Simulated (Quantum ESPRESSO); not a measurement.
## Fe2B: parallel and opposed starts

Does Fe2B prefer parallel or opposed moments?

Program: Quantum ESPRESSO 7.5. Level of theory: PBEsol; plane waves with GBRV 1.5 PBEsol potentials, no spin-orbit coupling. Results are calculated unless marked as measured.

Experimental background.

“Structural transformation and magnetic properties of (Fe0.7Co0.3)2B alloys doped with 5d elements: A combined first-principles and experimental study” (2021, arxiv:2104.13724) quotes from earlier work for Fe2B, tetragonal CuAl2-type (quoted from earlier experiment): moment (total moment per 3d atom) about 1.9 μB [rounded literature value quoted in introduction; per 3d atom, temperature not stated].

The database entry behind the starting cell differs from later determinations by our own check (0.1 to 0.3 % short, probably kX units), so it need not match the best structure at ambient conditions.

### 1. The structure

Symmetry: I4/mcm, No. 140, tetragonal system. The conventional cell has a = 5.099 Å, b = 5.099 Å, c = 4.240 Å, α = 90.00°, β = 90.00°, γ = 90.00°. Fe has 4 B at 2.18 Å and 3 Fe at 2.41 to 2.43 Å nearest. Nearest to B lie 2 B at 2.12 Å and 8 Fe at 2.18 Å. Farther neighbours are not listed.

The cell comes from the Crystallography Open Database.

### 2. Start 1: ferro ++++

The signs are those of the starting moments on the seeded atoms, the atoms that are given a moment.

pw.in reads:

```
&CONTROL
  calculation = 'scf'
  prefix = 'pwscf'
  outdir = './tmp'
  pseudo_dir = './pseudo'
  disk_io = 'nowf'
/
&SYSTEM
  ibrav = 0
  celldm(1) = 8
  nat = 6
  ntyp = 2
  ecutwfc = 40
  ecutrho = 280
  nbnd = 52
  occupations = 'smearing'
  smearing = 'fd'
  degauss = 0.00734986
  nspin = 2
  starting_magnetization(1) = 0.175
  starting_magnetization(2) = 0
/
&ELECTRONS
  conv_thr = 1.2d-08
  electron_maxstep = 150
  mixing_beta = 0.3
/
ATOMIC_SPECIES
Fe     55.8450 fe_pbesol_v1.5.uspp.F.UPF
B      10.8100 b_pbesol_v1.4.uspp.F.UPF
CELL_PARAMETERS alat
  -0.6022320943417    0.6022320943417    0.5007774230258
   0.6022320943417   -0.6022320943417    0.5007774230258
   0.6022320943417    0.6022320943417   -0.5007774230258
ATOMIC_POSITIONS crystal
Fe      0.1670000000    0.6670000000    0.8340000000
Fe      0.3330000000    0.1670000000    0.5000000000
Fe      0.8330000000    0.3330000000    0.1660000000
Fe      0.6670000000    0.8330000000    0.5000000000
B       0.7500000000    0.7500000000    0.0000000000
B       0.2500000000    0.2500000000    0.0000000000
K_POINTS automatic
12 12 12 0 0 0
```

Run with:

```console
> OMP_NUM_THREADS=1 mpirun -n 4 pw.x -nk 4 -in pw.in > pw.out
```

The program printed:

```text
Program PWSCF v.7.5 starts

     Message from routine setup:
     using ibrav=0 with symmetry is DISCOURAGED, use correct ibrav instead

     K-points division:     npool     =       4
     Subspace diagonalization in iterative solution of the eigenvalue problem:

     G-vector sticks info
     --------------------
     sticks:   dense  smooth     PW     G-vecs:    dense   smooth      PW
     Sum        1221     687    249                29397    12681    2693

     Using Slab Decomposition

     bravais-lattice index     =            0
     lattice parameter (alat)  =       8.0000  a.u.
     unit-cell volume          =     371.9654 (a.u.)^3
     number of atoms/cell      =            6
     number of atomic types    =            2
     number of electrons       =        70.00
     number of Kohn-Sham states=           52
     kinetic-energy cutoff     =      40.0000  Ry
     charge density cutoff     =     280.0000  Ry
     scf convergence threshold =      1.2E-08
     mixing beta               =       0.3000
     number of iterations used =            8  plain     mixing
     Exchange-correlation= SLA  PW   PSX  PSC
                           (   1   4  10   8   0   0   0)

     celldm(1)=   8.000000  celldm(2)=   0.000000  celldm(3)=   0.000000
     celldm(4)=   0.000000  celldm(5)=   0.000000  celldm(6)=   0.000000

     crystal axes: (cart. coord. in units of alat)
               a(1) = (  -0.602232   0.602232   0.500777 )
               a(2) = (   0.602232  -0.602232   0.500777 )
               a(3) = (   0.602232   0.602232  -0.500777 )

     reciprocal axes: (cart. coord. in units 2 pi/alat)
               b(1) = (  0.000000  0.830245  0.998448 )
               b(2) = (  0.830245  0.000000  0.998448 )
               b(3) = (  0.830245  0.830245  0.000000 )

     PseudoPot. # 1 for Fe read from file:
     fe_pbesol_v1.5.uspp.F.UPF
     Pseudo is Ultrasoft + core correction, Zval = 16.0
     Generated by new atomic code, or converted to UPF format
     Using radial grid of  861 points,  6 beta functions with:
                l(1) =   0
                l(2) =   0
                l(3) =   1
                l(4) =   1
                l(5) =   2
                l(6) =   2
     Q(r) pseudized with  8 coefficients,  rinner =    1.000   1.000   1.000
                                                       1.000   1.000

     PseudoPot. # 2 for B  read from file:
     b_pbesol_v1.4.uspp.F.UPF
     Pseudo is Ultrasoft + core correction, Zval =  3.0
     Generated by new atomic code, or converted to UPF format
     Using radial grid of  781 points,  4 beta functions with:
                l(1) =   0
                l(2) =   0
                l(3) =   1
                l(4) =   1
     Q(r) pseudized with  8 coefficients,  rinner =    1.100   1.100   1.100

     atomic species   valence    mass     pseudopotential
     Fe               16.00    55.84500     Fe( 1.00)
     B                 3.00    10.81000     B ( 1.00)

     Starting magnetic structure
     atomic species   magnetization
     Fe              0.175
     B               0.000

     16 Sym. Ops., with inversion, found ( 8 have fractional translation)

   Cartesian axes

     site n.     atom                  positions (alat units)
         1        Fe     tau(   1) = (   0.8033776   0.2011455   0.0000000  )
         2        Fe     tau(   2) = (   0.2011455   0.4010866   0.0000000  )
         3        Fe     tau(   3) = (  -0.2011455   0.4010866   0.5007774  )
         4        Fe     tau(   4) = (   0.4010866   0.2011455   0.5007774  )
         5        B      tau(   5) = (   0.0000000   0.0000000   0.7511661  )
         6        B      tau(   6) = (   0.0000000   0.0000000   0.2503887  )

     number of k points=   163  Fermi-Dirac smearing, width (Ry)=  0.0073

     Number of k-points >= 100: set verbosity='high' to print them.

     Dense  grid:    29397 G-vectors     FFT dimensions: (  48,  48,  45)

     Smooth grid:    12681 G-vectors     FFT dimensions: (  32,  32,  32)

     Check: negative core charge=   -0.000056
     Generating pointlists ...
     new r_m :   0.2120 (alat units)  1.6956 (a.u.) for type    1
     new r_m :   0.2066 (alat units)  1.6526 (a.u.) for type    2

     Initial potential from superposition of free atoms

     starting charge      65.9994, renormalised to      70.0000
     Starting wfcs are   60 randomized atomic wfcs

     Self-consistent Calculation

     iteration #  1     ecut=    40.00 Ry     beta= 0.30
     Davidson diagonalization with overlap
     ethr =  1.00E-02,  avg # of iterations =  2.4

     total energy              =   -1010.78504717 Ry
     estimated scf accuracy    <      11.40435642 Ry

     total magnetization       =     6.55 Bohr mag/cell
     absolute magnetization    =     6.94 Bohr mag/cell

     iteration #  2     ecut=    40.00 Ry     beta= 0.30
     Davidson diagonalization with overlap
     ethr =  1.00E-02,  avg # of iterations =  2.0

     total energy              =   -1013.29956614 Ry
     estimated scf accuracy    <       2.33058751 Ry

     total magnetization       =     7.45 Bohr mag/cell
     absolute magnetization    =     8.14 Bohr mag/cell

     iteration #  3     ecut=    40.00 Ry     beta= 0.30
     Davidson diagonalization with overlap
     ethr =  3.33E-03,  avg # of iterations =  1.1

     total energy              =   -1013.64668845 Ry
     estimated scf accuracy    <       0.05702272 Ry

     total magnetization       =     7.99 Bohr mag/cell
     absolute magnetization    =     8.62 Bohr mag/cell

     [... further iterations left out ...]

     iteration # 10     ecut=    40.00 Ry     beta= 0.30
     Davidson diagonalization with overlap
     ethr =  8.32E-09,  avg # of iterations =  1.4

     total energy              =   -1013.66453406 Ry
     estimated scf accuracy    <       0.00000846 Ry

     total magnetization       =     7.64 Bohr mag/cell
     absolute magnetization    =     8.51 Bohr mag/cell

     iteration # 11     ecut=    40.00 Ry     beta= 0.30
     Davidson diagonalization with overlap
     ethr =  8.32E-09,  avg # of iterations =  1.5

     total energy              =   -1013.66453757 Ry
     estimated scf accuracy    <       0.00000009 Ry

     total magnetization       =     7.63 Bohr mag/cell
     absolute magnetization    =     8.50 Bohr mag/cell

     iteration # 12     ecut=    40.00 Ry     beta= 0.30
     Davidson diagonalization with overlap
     ethr =  1.31E-10,  avg # of iterations =  2.3

     total energy              =   -1013.66453771 Ry
     estimated scf accuracy    <       0.00000002 Ry

     total magnetization       =     7.63 Bohr mag/cell
     absolute magnetization    =     8.49 Bohr mag/cell

     iteration # 13     ecut=    40.00 Ry     beta= 0.30
     Davidson diagonalization with overlap
     ethr =  2.32E-11,  avg # of iterations =  2.1

     Magnetic moment per site  (integrated on atomic sphere of radius R)
     atom   1 (R=0.212)  charge= 13.7501  magn=  1.9558
     atom   2 (R=0.212)  charge= 13.7501  magn=  1.9559
     atom   3 (R=0.212)  charge= 13.7501  magn=  1.9558
     atom   4 (R=0.212)  charge= 13.7501  magn=  1.9559
     atom   5 (R=0.207)  charge=  2.0432  magn= -0.1220
     atom   6 (R=0.207)  charge=  2.0432  magn= -0.1220

     End of self-consistent calculation

     Number of k-points >= 100: set verbosity='high' to print the bands.

     the Fermi energy is    17.9472 ev

!    total energy              =   -1013.66453773 Ry
     estimated scf accuracy    <          1.2E-09 Ry
     smearing contrib. (-TS)   =      -0.01104282 Ry
     internal energy E=F+TS    =   -1013.65349491 Ry

     The total energy is F=E-TS. E is the sum of the following terms:
     one-electron contribution =    -484.54597407 Ry
     hartree contribution      =     284.38551013 Ry
     xc contribution           =    -121.64997915 Ry
     ewald contribution        =    -691.84305182 Ry

     total magnetization       =     7.63 Bohr mag/cell
     absolute magnetization    =     8.49 Bohr mag/cell

     convergence has been achieved in  13 iterations

=------------------------------------------------------------------------------=
   JOB DONE.
=------------------------------------------------------------------------------=
```

The job ended after 2 min (4 MPI ranks of Intel Xeon at 2.70GHz, shared host; peak memory 0.8 GiB).

Spin moment in the atom's sphere by atom:

```tsv
atom	spin moment in the atom's sphere (μB)
Fe1	1.96
Fe2	1.96
Fe3	1.96
Fe4	1.96
B5	-0.12
B6	-0.12
```

Read from the output:

```yaml
smearing_term_ts: 0.1502 eV
magnetization: 7.627 μB
absolute_magnetization: 8.491 μB
final_state: ferromagnetic
```

### 3. Run 2, typed as antiferro +−+−

pw.in reads:

```
&CONTROL
  calculation = 'scf'
  prefix = 'pwscf'
  outdir = './tmp'
  pseudo_dir = './pseudo'
  disk_io = 'nowf'
/
&SYSTEM
  ibrav = 0
  celldm(1) = 8
  nat = 6
  ntyp = 3
  ecutwfc = 40
  ecutrho = 280
  nbnd = 46
  occupations = 'smearing'
  smearing = 'fd'
  degauss = 0.00734986
  nspin = 2
  starting_magnetization(1) = 0.175
  starting_magnetization(2) = -0.175
  starting_magnetization(3) = 0
/
&ELECTRONS
  conv_thr = 1.2d-08
  electron_maxstep = 150
  mixing_beta = 0.3
/
ATOMIC_SPECIES
Fe1    55.8450 fe_pbesol_v1.5.uspp.F.UPF
Fe2    55.8450 fe_pbesol_v1.5.uspp.F.UPF
B      10.8100 b_pbesol_v1.4.uspp.F.UPF
CELL_PARAMETERS alat
  -0.6022320943417    0.6022320943417    0.5007774230258
   0.6022320943417   -0.6022320943417    0.5007774230258
   0.6022320943417    0.6022320943417   -0.5007774230258
ATOMIC_POSITIONS crystal
Fe1     0.1670000000    0.6670000000    0.8340000000
Fe2     0.3330000000    0.1670000000    0.5000000000
Fe1     0.8330000000    0.3330000000    0.1660000000
Fe2     0.6670000000    0.8330000000    0.5000000000
B       0.7500000000    0.7500000000    0.0000000000
B       0.2500000000    0.2500000000    0.0000000000
K_POINTS automatic
12 12 12 0 0 0
```

The program printed:

```text
[banner, memory and clock lines left out]
Program PWSCF v.7.5 starts

     Message from routine setup:
     using ibrav=0 with symmetry is DISCOURAGED, use correct ibrav instead

     bravais-lattice index     =            0
     lattice parameter (alat)  =       8.0000  a.u.
     unit-cell volume          =     371.9654 (a.u.)^3
     number of atoms/cell      =            6
     number of atomic types    =            3
     number of electrons       =        70.00
     number of Kohn-Sham states=           46
     kinetic-energy cutoff     =      40.0000  Ry
     charge density cutoff     =     280.0000  Ry
     scf convergence threshold =      1.2E-08
     mixing beta               =       0.3000
     number of iterations used =            8  plain     mixing
     Exchange-correlation= SLA  PW   PSX  PSC
                           (   1   4  10   8   0   0   0)

     celldm(1)=   8.000000  celldm(2)=   0.000000  celldm(3)=   0.000000
     celldm(4)=   0.000000  celldm(5)=   0.000000  celldm(6)=   0.000000

     crystal axes: (cart. coord. in units of alat)
               a(1) = (  -0.602232   0.602232   0.500777 )
               a(2) = (   0.602232  -0.602232   0.500777 )
               a(3) = (   0.602232   0.602232  -0.500777 )

     reciprocal axes: (cart. coord. in units 2 pi/alat)
               b(1) = (  0.000000  0.830245  0.998448 )
               b(2) = (  0.830245  0.000000  0.998448 )
               b(3) = (  0.830245  0.830245  0.000000 )

     PseudoPot. # 1 for Fe read from file:
     fe_pbesol_v1.5.uspp.F.UPF
     Pseudo is Ultrasoft + core correction, Zval = 16.0

     PseudoPot. # 2 for Fe read from file:
     fe_pbesol_v1.5.uspp.F.UPF
     Pseudo is Ultrasoft + core correction, Zval = 16.0

     PseudoPot. # 3 for B  read from file:
     b_pbesol_v1.4.uspp.F.UPF
     Pseudo is Ultrasoft + core correction, Zval =  3.0

     atomic species   valence    mass     pseudopotential
     Fe1              16.00    55.84500     Fe( 1.00)
     Fe2              16.00    55.84500     Fe( 1.00)
     B                 3.00    10.81000     B ( 1.00)

     Starting magnetic structure
     atomic species   magnetization
     Fe1             0.175
     Fe2            -0.175
     B               0.000

      8 Sym. Ops., with inversion, found ( 4 have fractional translation)

   Cartesian axes

     site n.     atom                  positions (alat units)
         1        Fe1    tau(   1) = (   0.8033776   0.2011455   0.0000000  )
         2        Fe2    tau(   2) = (   0.2011455   0.4010866   0.0000000  )
         3        Fe1    tau(   3) = (  -0.2011455   0.4010866   0.5007774  )
         4        Fe2    tau(   4) = (   0.4010866   0.2011455   0.5007774  )
         5        B      tau(   5) = (   0.0000000   0.0000000   0.7511661  )
         6        B      tau(   6) = (   0.0000000   0.0000000   0.2503887  )

     number of k points=   280  Fermi-Dirac smearing, width (Ry)=  0.0073

     Number of k-points >= 100: set verbosity='high' to print them.

     Dense  grid:    29397 G-vectors     FFT dimensions: (  48,  48,  45)

     Smooth grid:    12681 G-vectors     FFT dimensions: (  32,  32,  32)

     Check: negative core charge=   -0.000056
     Generating pointlists ...
     new r_m :   0.2120 (alat units)  1.6956 (a.u.) for type    1
     new r_m :   0.2120 (alat units)  1.6956 (a.u.) for type    2
     new r_m :   0.2066 (alat units)  1.6526 (a.u.) for type    3

     Initial potential from superposition of free atoms

     starting charge      65.9994, renormalised to      70.0000
     Starting wfcs are   60 randomized atomic wfcs

     Self-consistent Calculation

     iteration #  1     ecut=    40.00 Ry     beta= 0.30
     Davidson diagonalization with overlap
     ethr =  1.00E-02,  avg # of iterations =  2.1

     total energy              =   -1010.74541205 Ry
     estimated scf accuracy    <      11.43771957 Ry

     total magnetization       =    -0.00 Bohr mag/cell
     absolute magnetization    =     6.93 Bohr mag/cell

     iteration #  2     ecut=    40.00 Ry     beta= 0.30
     Davidson diagonalization with overlap
     ethr =  1.00E-02,  avg # of iterations =  2.8

     total energy              =   -1013.28174128 Ry
     estimated scf accuracy    <       2.17471366 Ry

     total magnetization       =    -0.00 Bohr mag/cell
     absolute magnetization    =     7.71 Bohr mag/cell

     [... further iterations left out ...]

     iteration # 14     ecut=    40.00 Ry     beta= 0.30
     Davidson diagonalization with overlap
     ethr =  1.22E-09,  avg # of iterations =  2.0

     total energy              =   -1013.61650594 Ry
     estimated scf accuracy    <       0.00000002 Ry

     total magnetization       =    -0.00 Bohr mag/cell
     absolute magnetization    =     6.68 Bohr mag/cell

     iteration # 15     ecut=    40.00 Ry     beta= 0.30
     Davidson diagonalization with overlap
     ethr =  3.46E-11,  avg # of iterations =  3.1

     Magnetic moment per site  (integrated on atomic sphere of radius R)
     atom   1 (R=0.212)  charge= 13.7514  magn=  1.5424
     atom   2 (R=0.212)  charge= 13.7514  magn= -1.5429
     atom   3 (R=0.212)  charge= 13.7514  magn=  1.5424
     atom   4 (R=0.212)  charge= 13.7514  magn= -1.5429
     atom   5 (R=0.207)  charge=  2.0420  magn=  0.0000
     atom   6 (R=0.207)  charge=  2.0420  magn=  0.0000

     End of self-consistent calculation

     Number of k-points >= 100: set verbosity='high' to print the bands.

     the Fermi energy is    17.9441 ev

!    total energy              =   -1013.61650597 Ry
     estimated scf accuracy    <          5.4E-09 Ry
     smearing contrib. (-TS)   =      -0.01730482 Ry
     internal energy E=F+TS    =   -1013.59920116 Ry

     The total energy is F=E-TS. E is the sum of the following terms:
     one-electron contribution =    -484.48847961 Ry
     hartree contribution      =     284.22591026 Ry
     xc contribution           =    -121.49357999 Ry
     ewald contribution        =    -691.84305182 Ry

     total magnetization       =    -0.00 Bohr mag/cell
     absolute magnetization    =     6.68 Bohr mag/cell

     convergence has been achieved in  15 iterations
```

Run time: 3.9 min. Hardware: 4 MPI ranks; peak memory 1 GiB.

Spin moment in the atom's sphere by atom:

```tsv
atom	spin moment in the atom's sphere (μB)
Fe1	1.54
Fe2	-1.54
Fe3	1.54
Fe4	-1.54
B5	0.00
B6	0.00
```

This step gave:

* smearing term TS: 0.2354 eV
* magnetization: 0 μB
* absolute magnetization: 6.677 μB
* final state: antiferromagnetic

(Part 1 of 2 ends here.)

[Logs and program files are shortened in this print: banners, set-up blocks, solver, clock and traceback lines can be left out without a mark of their own.]

[Logs are printed without paths, hosts, clocks, repeated set-up lines and the standing remarks that a program may print on its own settings, such as how far it seeks lower states.]

[Hosts, paths, dates, database ids (printed as entryN), source tags and the programs' standing remarks are cut or masked in the printed files.]

[Where a cell is said to come from a database of computed structures, the database is the Materials Project.]
